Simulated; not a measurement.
# What other settings do to the phonons of TlCl (Pm-3m)

Which inputs matter for the phonons of TlCl (Pm-3m), and which break the run?

Main program and level: unnamed code; DFT LDA, scalar-relativistic, plane waves, PAW; PAW set soft_1.

The database entry behind the starting cell differs from later determinations by our own check (0.1 to 0.3 % short, probably kX units), so it need not match the best structure at ambient conditions.

**1. Starting point**

It takes space group Pm-3m (No. 221, cubic). The conventional cell has a = 3.694 Å, b = 3.694 Å, c = 3.694 Å, α = 90.00°, β = 90.00°, γ = 90.00°. Nearest to Tl lie 8 Cl at 3.20 Å. Nearest to Cl lie 8 Tl at 3.20 Å. Farther neighbours and most contacts between anions are not listed.

As a file:

```cif
data_structure
_symmetry_space_group_name_H-M 'Pm-3m'
_symmetry_Int_Tables_number 221
_cell_length_a 3.6941
_cell_length_b 3.6941
_cell_length_c 3.6941
_cell_angle_alpha 90.000
_cell_angle_beta 90.000
_cell_angle_gamma 90.000
_cell_volume 50.41
loop_
_atom_site_label
_atom_site_type_symbol
_atom_site_symmetry_multiplicity
_atom_site_Wyckoff_symbol
_atom_site_fract_x
_atom_site_fract_y
_atom_site_fract_z
_atom_site_occupancy
Tl1 Tl 1 a 0.00000 0.00000 0.00000 1
Cl1 Cl 1 b 0.50000 0.50000 0.50000 1
```

**2. Modes at Γ**

The cell comes from relaxations at this level that are not shown. The zone centre comes first: it holds the modes that light can see, as far as symmetry allows. The response to a homogeneous field gives the Born charges and the dielectric tensor, and its change with displacement the Raman tensors.

File input.yaml:

```yaml
crystal:
  lattice:
    - [3.6940908888, 0.0, 0.0]
    - [0.0, 3.6940908888, 0.0]
    - [0.0, 0.0, 3.6940908888]
  atoms:
    - { symbol: Tl, position: [0.0, 0.0, 0.0] }
    - { symbol: Cl, position: [0.5, 0.5, 0.5] }
kpoints:
  mp_grid: { grid: [12, 12, 12] }
hamiltonian:
  xc: lda
  pseudopotentials: { kind: paw, paw: { folder: soft_1 }, xc_functional: pbe }
scf:
  occupations: { method: fixed }
output:
  eigenvalues: true
phonons:
  method: dfpt
  dielectric: true
  rigid_motions: translations
  raman: true
```

The run is started by

```sh
$ dft run input.yaml --threads 4 --pin off --max-ram 10240MiB --backend cpu --events-out ev --progress --plain --runs-dir out
```

Numbers of over 12 decimals in the logs are rounded to 6 here.

What it wrote:

```text
Engine: dft, aarch64-unknown-linux-gnu
Pseudopotentials: kind: paw
Pseudopotential: Tl, paw, valence charge 13, recommended cutoff 420 eV (normal), soft_1/Tl.paw
Pseudopotential: Cl, paw, valence charge 7, recommended cutoff 420 eV (normal), soft_1/Cl.paw
Functional definition: SPW92
  exchange = slater_x
  correlation = pw_c
Crystal: 2 atoms, lattice volume = 50.411 Å³
Basis set: ecut = 420 eV, 1021 PW (Γ), exchange–correlation on 50×50×50 points (8 copies of the dense FFT grid, shifted against one another)
Bands: 14, of which v1, the nominal top of the filled ones, is band 10 counted from 1 (9 counted from 0)
Symmetry: 48 space group operations
k-points: 196 of 1728 (irreducible under 8 space group operations, time reversal used)
Non-local potential: Tl, projectors of the file, l = 0: 2, l = 1: 2, l = 2: 2, l = 3: 1
Non-local potential: Cl, projectors of the file, l = 0: 2, l = 1: 2, l = 2: 1
PAW form: soft (Blöchl's): semilocal exchange-correlation on the pseudo side does not see the compensation charge
PAW frozen core: Tl, regenerated for the run's functional, and the local potential with it (the file was generated under x = pbe(κ = 0.804, μ = 0.219515), c = pbe(β = 0.066725))
PAW frozen core: Cl, regenerated for the run's functional, and the local potential with it (the file was generated under x = pbe(κ = 0.804, μ = 0.219515), c = pbe(β = 0.066725))
PAW one-centre angular grid: Tl, 590 points (default); XC on 64 Gauss nodes
PAW one-centre angular grid: Cl, 110 points (default); XC on 64 Gauss nodes
Initial density: superposition of atomic densities (chi_scale 0.1, normalization cell, long waves kept (reshape's long-wave potential 0.00 eV rms))
Initial wavefunctions: pseudopotential atomic-orbital guess
Functional: x = slater, c = lda
SCF iter   1: F=—  HF=-12194.737925 eV  |F-HF|=—  |Δ(HF+E_count)|=         —  Δρ=4.48e-2  dr2=1.97e0  ethr=3.10e-3  ⟨swp⟩=4.2  Hψ=13202  notcnv=0  defer=299
preconditioner: auto → none  [insulator: Δε(μ)=0.875 eV  Ē_g=14.105 eV  n_scr=6 (ndim 8)  ℏωp=23.4 eV  f_vac=0.000  ε∞_Penn≈3.7]
SCF iter   2: F=—  HF=-12194.165139 eV  |F-HF|=—  |Δ(HF+E_count)|=   5.73e-1  Δρ=1.95e-2  dr2=2.91e-1  ethr=3.10e-3  ⟨swp⟩=3.0  Hψ=7344  notcnv=0  defer=324
SCF iter   3: F=—  HF=-12194.064977 eV  |F-HF|=—  |Δ(HF+E_count)|=   1.00e-1  Δρ=4.40e-3  dr2=6.38e-3  ethr=1.45e-3  ⟨swp⟩=2.2  Hψ=5354  notcnv=0  defer=389
SCF iter   4: F=—  HF=-12194.063633 eV  |F-HF|=—  |Δ(HF+E_count)|=   1.34e-3  Δρ=9.29e-4  dr2=3.73e-4  ethr=3.19e-5  ⟨swp⟩=2.1  Hψ=5170  notcnv=0  defer=382
SCF iter   5: F=—  HF=-12194.063586 eV  |F-HF|=—  |Δ(HF+E_count)|=   4.72e-5  Δρ=5.51e-5  dr2=2.12e-6  ethr=1.86e-6  ⟨swp⟩=2.5  Hψ=4675  notcnv=0  defer=382
SCF iter   6: F=—  HF=-12194.063581 eV  |F-HF|=—  |Δ(HF+E_count)|=   4.82e-6  Δρ=1.60e-5  dr2=1.47e-7  ethr=1.06e-8  ⟨swp⟩=2.0  Hψ=4698  notcnv=0  defer=151
SCF iter   7: F=—  HF=-12194.063581 eV  |F-HF|=—  |Δ(HF+E_count)|=   3.21e-8  Δρ=1.73e-6  dr2=2.51e-9  ethr=7.37e-10  ⟨swp⟩=2.7  Hψ=4409  notcnv=0  defer=146
SCF iter   8: F=-12194.063581 eV  HF=-12194.063581 eV  |F-HF|=2.00e-11  |Δ(HF+E_count)|=  9.75e-10  Δρ=1.75e-7  dr2=2.63e-11  ethr=1.00e-12  ⟨swp⟩=9.7  Hψ=20081  notcnv=0
SCF 1 converged in 8 iterations: F = -12194.063581 eV  dr2 = 2.63e-11
  greatest PAW one-centre occupation: 0.967 electrons in one spin orbital (limit 2), on the Tl atom at site 0 (counted from 0), in its partial waves of l = 2
DFPT response loops at Γ: preconditioner auto → none (the input reference at scf.mixing.eps_inf says where Resta's filter doesn't serve); β = 0.50; Broyden in place of MSR1
── the response to a field inside a basis, on 12×12×12 k-points: an SCF that follows is theirs, and a resumed run solves both again ──
Bands: 11, of which v1, the nominal top of the filled ones, is band 10 counted from 1 (9 counted from 0)
k-points: 56
Initial density: handed on by an earlier stage of this run
Initial wavefunctions: pseudopotential atomic-orbital guess (no wavefunctions were taken with the density)
Eigensolver: Dense (56 Hₖ)
SCF iter   1: F=—  HF=-12194.062318 eV  |F-HF|=—  |Δ(HF+E_count)|=         —  Δρ=7.49e-5  dr2=3.90e-7  ethr=1.00e-1
preconditioner: auto → none  [insulator: Δε(μ)=1.692 eV  Ē_g=11.141 eV  n_scr=6 (ndim 8)  ℏωp=23.4 eV  f_vac=0.000  ε∞_Penn≈5.4]
SCF iter   2: F=—  HF=-12194.062318 eV  |F-HF|=—  |Δ(HF+E_count)|=   2.84e-7  Δρ=3.67e-5  dr2=9.45e-8  ethr=1.95e-9
SCF iter   3: F=—  HF=-12194.062318 eV  |F-HF|=—  |Δ(HF+E_count)|=   1.08e-7  Δρ=5.83e-6  dr2=2.39e-8  ethr=4.73e-10
SCF iter   4: F=-12194.062318 eV  HF=-12194.062318 eV  |F-HF|=3.64e-12  |Δ(HF+E_count)|=   7.64e-9  Δρ=4.62e-7  dr2=4.76e-11  ethr=1.20e-10
SCF 1 converged in 4 iterations: F = -12194.062318 eV  dr2 = 4.76e-11
DFPT response loops at Γ: mixed as the last ones told, above
DFPT response loops at Γ: mixed as the last ones told, above
WARN: field response: ε∞ stands inside a basis, on 12×12×12 points; the force constants stand on the 12×12×12 k-mesh, whose period is 12.96 times the interband length at k = (0.0000, 0.0000, -0.5000), direct gap 1.576 eV, under 14: take them and everything formed from them as unconverged, and compare with a denser kpoints.mp_grid
SCF converged after 8 iterations
Free energy (F): -12194.063581 eV
Harris-Foulkes:  -12194.063581 eV  (|F-HF|=2.00e-11)
Internal energy: -12194.063581 eV  (E = F + TS)
E sigma→0 (E₀):  -12194.063581 eV
Fermi energy:    6.624364 eV
--- Per-component energies (eV) ---
  E_band       = -17.568868
  E_kinetic    = 418.521659
  E_local      = -1040.361404  (includes V_loc(G=0)·N_el)
  E_nonlocal   = 352.749570
  E_hartree    = 368.448381
  E_xc         = -292.159109
  E_vxc        = -241.525023  (∫ρ·V_xc dr)
  E_paw        = -10511.325859  (= ΣΔE_a)
  E_vpaw       = -243.850529  (= ΣTr[D̂ρ^β])
  E_aug_tail   = 0.000076  (compensation charges beyond the density's cutoff)
  E_ewald      = -1489.985946
  E_core_change = 0.049051  (= ΣΔE_core)
  E_smearing   = -0.000000  (= −TS)
  E_closure    = 0.000000  (closes the sum)
  Σ components = -12194.063581   (vs F -12194.063581, Δ=0.00e0)
--- Band table (eV; the first three rows and the last of 196) ---
  k-point 0: bands = [... 6 lower, 1.6211, 4.5515, 4.5515, 4.5515, 13.9059, 13.9059, 14.7007, 14.7007]
  k-point 1: bands = [... 6 lower, 1.5127, 4.5872, 4.5872, 4.6393, 13.3276, 13.9430, 14.5759, 14.5759]
  k-point 2: bands = [... 6 lower, 1.2368, 4.6868, 4.6868, 4.8832, 12.2009, 14.0502, 14.2412, 14.2412]
  k-point 195: bands = [... 6 lower, 4.0340, 4.0340, 4.0340, 4.4174, 8.4804, 8.4804, 8.4804, 19.8525]
--- Phonons (Γ-DFPT): 2 representative perturbations + reference, on 196 of 1728 k-points (Σ response iterations 6) ---
  k mesh reduced under 8 symmetry operations, with k and −k counted as one. Each operation leaves every solved perturbation unchanged. A smaller set is not considered because the run solves the response to a homogeneous field
  ASR residual: 3.740e-5 → 0.000e0 eV/Å²; symmetrization residual: 9.473e-7 eV/Å²
  ASR residual per site (eV/Å²): 3.74e-5 8.48e-6
  Γ frequencies (cm⁻¹): 0.00 0.00 0.00 64.07 64.07 64.07
  ε∞ (high-frequency dielectric tensor):
        6.331772     0.000000    -0.000000
        0.000000     6.331772     0.000000
       -0.000000     0.000000     6.331772
  ε⁰ (static dielectric tensor: ions relaxed, cell fixed):
       43.431115     0.000000    -0.000000
        0.000000    43.431115    -0.000000
       -0.000000    -0.000000    43.431115
  ε⁰ − ε∞ (ionic part):
       37.099343     0.000000     0.000000
        0.000000    37.099343    -0.000000
        0.000000    -0.000000    37.099343
  softest optical mode at Γ: 64.07 cm⁻¹; the repairs (sum rule, projections) moved no ω² at Γ by more than (0.33 cm⁻¹)²
  Born effective charges Z* (e; rows j = field, columns β = displacement):
    site 0:
         2.17107   -0.00000    0.00000
         0.00000    2.17107    0.00000
         0.00000   -0.00000    2.17107
    site 1:
        -2.17107    0.00000    0.00000
        -0.00000   -2.17107    0.00000
         0.00000    0.00000   -2.17107
  Z* charge neutrality: 6.486e-6 e pre-enforcement
  solved inside a basis spanned on kpoints, on 12×12×12 k-points transformed towards the longest dipole: ε∞ is read to err by 2.0e-2, Z* by 1.4e-2 e (field_mesh: kpoints solves on kpoints); Z* is corrected for what the basis lacks
  Raman tensors (in the event stream and the table raman_tensors.tsv): an entry may err by 8.6e-4 Å², one of the second-order susceptibility by 3.4e-19 pm/V (basis, points and sum rule); their sum over the sites missed zero by 5.788e-21 Å² ahead of its enforcement
  optical modes at Γ without the LO–TO term, one row a degenerate level:
      ω (cm⁻¹)  modes    IR ((D/Å)²/amu)  static Raman (Å⁴/amu)  depolarisation
         64.07      3            10.7989                 0.0000               —
  optical modes at Γ + LO–TO along q̂ = [1.0000, 0.0000, 0.0000]:
      ω (cm⁻¹)  modes    IR ((D/Å)²/amu)  static Raman (Å⁴/amu)  depolarisation
         64.07      2             7.1993                 0.0000               —
        167.80      1             3.5996                 0.0000               —
  optical modes at Γ + LO–TO along q̂ = [0.0000, 1.0000, 0.0000]:
      ω (cm⁻¹)  modes    IR ((D/Å)²/amu)  static Raman (Å⁴/amu)  depolarisation
         64.07      2             7.1993                 0.0000               —
        167.80      1             3.5996                 0.0000               —
  optical modes at Γ + LO–TO along q̂ = [0.0000, 0.0000, 1.0000]:
      ω (cm⁻¹)  modes    IR ((D/Å)²/amu)  static Raman (Å⁴/amu)  depolarisation
         64.07      2             7.1993                 0.0000               —
        167.80      1             3.5996                 0.0000               —
```

Elapsed: 49 s, on 4 threads of Arm Neoverse V2, shared host; peak memory 0.83 GiB.

Numbers from this step:

```yaml
gap_on_the_k_mesh: 1.576 eV
volume_per_atom: 25.21 Å³
sum_rule_residual_before_enforcement: 3.74e-5 eV/Å²
miss_of_the_charge_sum_rule: 6.49e-6 e
estimated_error_of_the_dielectric_tensor: 0.02007
estimated_error_of_the_born_charges: 0.01367 e
point_group: m-3m
highest_optical_mode_at_the_zone_centre_no_lo_to_term: 64.07 cm⁻¹
lowest_optical_zone_centre_mode: 64.07 cm⁻¹
mean_high_frequency_dielectric_constant: 6.332
largest_born_charge_third_of_the_trace: 2.171 e
mean_static_dielectric_constant: 43.43
top_of_the_zone_centre_spectrum_with_the_field: 167.8 cm⁻¹
```

Without the LO-TO term. Patterns of degenerate modes are one choice out of their space. The modes at Γ (shares of kinetic energy by element, %):

| mode | frequency (cm⁻¹) | symmetry | Tl % | Cl % |
| --- | --- | --- | --- | --- |
| 1 | 0.0 | acoustic | 85 | 15 |
| 2 | 0.0 | acoustic | 85 | 15 |
| 3 | 0.0 | acoustic | 85 | 15 |
| 4 | 64.1 | T1u | 15 | 85 |
| 5 | 64.1 | T1u | 15 | 85 |
| 6 | 64.1 | T1u | 15 | 85 |

Displacements in mode 5 (64.1 cm⁻¹), the largest set to 1:
```
Tl1  0.00 -0.17  0.00
Cl2  0.00  1.00  0.00
```

Before it was imposed, the acoustic sum rule was missed by 3.7e-5 eV/Å² and the charge sum rule by 6.5e-6 e. Small misses are needed for a sound result but don't prove that mesh and cutoff are converged. The lowest optical mode is real, 64.1 cm⁻¹.

The log warns of the k mesh: “the force constants stand on the 12×12×12 k-mesh, whose period is 12.96 times the interband length at k = (0.0000, 0.0000, -0.5000), direct gap 1.576 eV, under 14: take them and everything formed from them as unconverged”.

**3. The dispersion**

Stability and thermal properties need the whole zone. Linear response on a 4×4×4 q mesh gives force constants as far as a supercell of that size would, and the tensors from the zone-centre run are typed in so that the long-range dipole term is interpolated apart.

input.yaml, the sections that differ from step 2:

```yaml
phonons:
  method: dfpt
  qmesh: [4, 4, 4]
  temperatures: { t_max: 1000, t_step: 50 }
  qpath:
    path:
      - [[0.0, 0.0, 0.0], [0.0, 0.5, 0.0], [0.5, 0.5, 0.0], [0.0, 0.0, 0.0], [0.5, 0.5, 0.5], [0.0, 0.5, 0.0]]
      - [[0.5, 0.5, 0.5], [0.5, 0.5, 0.0]]
    npoints: 10
  non_analytic_term:
    high_frequency_dielectric_tensor: [[6.3318, 0.0, 0.0], [0.0, 6.3318, 0.0], [0.0, 0.0, 6.3318]]
    born_effective_charges:
      - { species: Tl, tensor: [[2.1711, 0.0, 0.0], [0.0, 2.1711, 0.0], [0.0, 0.0, 2.1711]] }
      - { species: Cl, tensor: [[-2.1711, 0.0, 0.0], [0.0, -2.1711, 0.0], [0.0, 0.0, -2.1711]] }
    source: "zone-centre run at this cell"
# crystal, kpoints, hamiltonian, scf, output: as in step 2
```

What it wrote:

```text
[...]
Crystal: 2 atoms, lattice volume = 50.411 Å³
Basis set: ecut = 420 eV, 1021 PW (Γ), exchange–correlation on 50×50×50 points (8 copies of the dense FFT grid, shifted against one another)
Bands: 14, of which v1, the nominal top of the filled ones, is band 10 counted from 1 (9 counted from 0)
Symmetry: 48 space group operations
k-points: 84 of 1728
[...]
SCF iter   1: F=—  HF=-12194.737954 eV  |F-HF|=—  |Δ(HF+E_count)|=         —  Δρ=4.48e-2  dr2=1.97e0  ethr=3.10e-3  ⟨swp⟩=4.1  Hψ=5653  notcnv=0  defer=124
[...]
SCF iter   9: F=-12194.063581 eV  HF=-12194.063581 eV  |F-HF|=5.46e-12  |Δ(HF+E_count)|=  1.09e-11  Δρ=2.90e-8  dr2=7.53e-13  ethr=1.00e-12  ⟨swp⟩=8.7  Hψ=7620  notcnv=0
SCF 1 converged in 9 iterations: F = -12194.063581 eV  dr2 = 7.53e-13
[...]
NSCF: frozen V_eff on 84 k-points
[...]
DFPT response loops at q = (0, 0, 0) (fractional): preconditioner auto → none (the input reference at scf.mixing.eps_inf says where Resta's filter doesn't serve); β = 0.50; Broyden in place of MSR1
[...]
SCF converged after 9 iterations
Free energy (F): -12194.063581 eV
[...]
Internal energy: -12194.063581 eV  (E = F + TS)
E sigma→0 (E₀):  -12194.063581 eV
Fermi energy:    6.624362 eV
[...]
--- Band table (eV; the first three rows and the last of 84) ---
  k-point 0: bands = [... 6 lower, 1.6211, 4.5515, 4.5515, 4.5515, 13.9059, 13.9059, 14.7007, 14.7007]
  k-point 1: bands = [... 6 lower, 1.5127, 4.5872, 4.5872, 4.6393, 13.3276, 13.9430, 14.5759, 14.5759]
  k-point 2: bands = [... 6 lower, 1.2368, 4.6868, 4.6868, 4.8832, 12.2009, 14.0502, 14.2412, 14.2412]
  k-point 83: bands = [... 6 lower, 4.0340, 4.0340, 4.0340, 4.4174, 8.4804, 8.4804, 8.4804, 19.8525]
--- Phonons (Γ-DFPT): 2 representative perturbations + reference (Σ response iterations 6) ---
  ASR residual: 1.156e-5 → 0.000e0 eV/Å²; symmetrization residual: 4.474e-7 eV/Å²
  ASR residual per site (eV/Å²): 1.16e-5 1.12e-5
  Γ frequencies (cm⁻¹): 0.00 0.00 0.00 64.07 64.07 64.07
--- Phonons (arbitrary-q DFPT): 10 irreducible q on the 4×4×4 mesh ---
  q = [0.0000, 0.0000, 0.0000] (star 1, of the zone-centre solve; hermiticity 1.96e-6, symmetrization 5.66e-12): -0.00 0.00 0.00 64.07 64.07 64.07
  q = [0.0000, 0.0000, 0.2500] (star 6, 4 solved perturbations in 1848 linear systems a pass and spin channel, the states on 588 of 1728 k-point pairs; hermiticity 1.74e-6, symmetrization 6.27e-13): 19.04 19.04 52.91 86.89 86.89 173.78
[...]
q = [0.0000, 0.2500, -0.5000] (star 12, 6 solved perturbations on 588 of 1728 k-point pairs; hermiticity 1.71e-6, symmetrization 1.12e-13): 17.40 38.60 59.01 96.20 106.95 144.79
[...]
sum rule: each row above includes the acoustic sum rule's correction from the zone centre's row sums; it moved no ω² by more than (0.29 cm⁻¹)²
  mesh force constants: q→R imaginary residual 1.58e-18; ASR residual 1.156e-5 → 0.000e0 eV/Å²; symmetrization residual 1.110e-15 eV/Å²
  interpolated dispersion: 63 rows × 6 modes
  density of states and harmonic sums: on the 20×20×20 q-mesh, interpolated from the force constants of a 4×4×4 supercell (with the dipole–dipole term of supplied tensors)
  largest difference from the sums on the solved wave vectors: F 1.04e-2 eV, S 1.44e-5 and C_V 4.00e-6 eV/K
  zero-point energy: 0.028964 eV/cell   skipped modes (ω ≤ 0): 3   left out of the sums: 6.25e-5 of the cell's modes: C_V's classical limit lies that fraction below 3 k_B per atom; for a crystal, a wire or a layer, F and S can be off by more, and a phonons.interpolated_qmesh denser along its periods is the remedy for the sampling
```

The job ended after 3.5 min (4 threads; peak memory 1.7 GiB).

Numbers from this step:

| Quantity | Value |
| --- | --- |
| sum-rule residual before enforcement | 1.16e-5 eV/Å² |
| lowest frequency on the path | 0 cm⁻¹ |
| highest frequency on the path or at a solved wavevector | 176.6 cm⁻¹ |
| mean frequency | 77.9 cm⁻¹ |
| Debye temperature (second moment) | 166 K |
| logarithmic mean frequency | 64.2 cm⁻¹ |
| lowest mode on the q mesh (acoustic modes at Γ apart) | 12.92 cm⁻¹ |
| zero-point energy per atom | 14.48 meV |
| heat capacity at 300 K | 24.57 J/(mol atoms K) |
| vibrational entropy at 300 K | 54.53 J/(mol atoms K) |

Frequencies (cm⁻¹) solved at each irreducible wavevector; negative means imaginary. Frequencies by wavevector, by row:

| q in reciprocal lattice units | star | mode 1 | mode 2 | mode 3 | mode 4 | mode 5 | mode 6 |
| --- | --- | --- | --- | --- | --- | --- | --- |
| 0 0 0 | 1 | 0 | 0 | 0 | 64.1 | 64.1 | 64.1 |
| 0 0 0.25 | 6 | 19 | 19 | 52.9 | 86.9 | 86.9 | 173.8 |
| 0 0 -0.5 | 3 | 20.8 | 20.8 | 74.4 | 104.6 | 104.6 | 176.6 |
| 0 0.25 0.25 | 12 | 18.8 | 32.9 | 59.5 | 86.1 | 91.2 | 154.8 |
| 0 0.25 -0.5 | 12 | 17.4 | 38.6 | 59 | 96.2 | 107 | 144.8 |
| 0 -0.5 -0.5 | 3 | 12.9 | 42.7 | 42.7 | 86 | 98.6 | 98.6 |
| 0.25 0.25 0.25 | 8 | 36.6 | 36.6 | 54.8 | 112 | 112 | 130.7 |
| 0.25 0.25 -0.5 | 12 | 37 | 38.4 | 53.7 | 93.7 | 132 | 132.2 |
| 0.25 -0.5 -0.5 | 6 | 36.6 | 47.3 | 47.3 | 126.3 | 127.7 | 127.7 |
| -0.5 -0.5 -0.5 | 1 | 48.2 | 48.2 | 48.2 | 149.1 | 149.1 | 149.1 |

Symmetry leaves 10 wavevectors to solve. The lowest mode among them, the acoustic zeros apart, lies at q = (0, -0.5, -0.5) and is real, 12.9 cm⁻¹.

**4. Test: a key typed from memory**

The change under test: a key typed from memory. Against the base run the input also has no typed dielectric and Born tensors, no q mesh and a cap on SCF iterations.

This step: DFT LDA, scalar-relativistic, plane waves, PAW.

input.yaml, the sections that differ from step 3:

```yaml
scf:
  occupations: { method: fixed }
  max_iter: 90
phonons:
  method: dfpt
  nq: [2, 2, 2]
# crystal, kpoints, hamiltonian, output: as in step 3
```

What it wrote:

```text
Error: YAML parse error: error: line 21 column 3: unknown field `nq`, expected one of method, supercell, amplitude, qpath, qmesh, interpolated_qmesh, qpoints, eigenvectors, temperatures, dr2_threshold, exx_dynamical_matrix_threshold, symmetry_images, mixed_precision, dielectric, raman, dynamical_quadrupoles, non_analytic_term, field_mesh, carrier_screening, isolated, response_accuracy, lo_to_directions, rigid_motions [...]
  --> <input>:21:3
   |
19 | phonons:
20 |   method: dfpt
21 |   nq: [2, 2, 2]
   |   ^ unknown field `nq`, expected one of method, supercell, amplitude, qpath, qmesh, interpolated_qmesh, qpoints, eigenvectors, temperatures, dr2_threshold, exx_dynamical_matrix_threshold, symmetry_images, mixed_precision, dielectric, raman, dynamical_quadrupoles, non_analytic_term, field_mesh, carrier_screening, isolated, response_accuracy, lo_to_directions, rigid_motions, displaced_sites, displacement_patterns, masses, electron_phonon_deformation_potentials, third_order, lattice_thermal_conductivity, electrical_resistivity, superconductivity, electron_phonon_force_constants, electron_occupations, carrier_mobility, self_consistent, thermal_expansion, commensurate_couplings
```

Elapsed: 0.02 s, on 4 threads; peak memory 0.023 GiB.

The program refused the input before any cycle.

The program's message: “Error: YAML parse error: error: line 21 column 3: unknown field `nq`, expected one of method, supercell, amplitude, qpath, qmesh, interpolated_qmesh, qpoints, eigenvectors, temperatures, dr2_threshold …”

A key was misspelt on purpose.

(Continued in part 2 of 3.)

[Logs are printed without paths, hosts, clocks, repeated set-up lines and the standing remarks that a program may print on its own settings, such as how far it seeks lower states.]

[Hosts, paths, dates, database ids (printed as entryN), source tags and the programs' standing remarks are cut or masked in the printed files.]
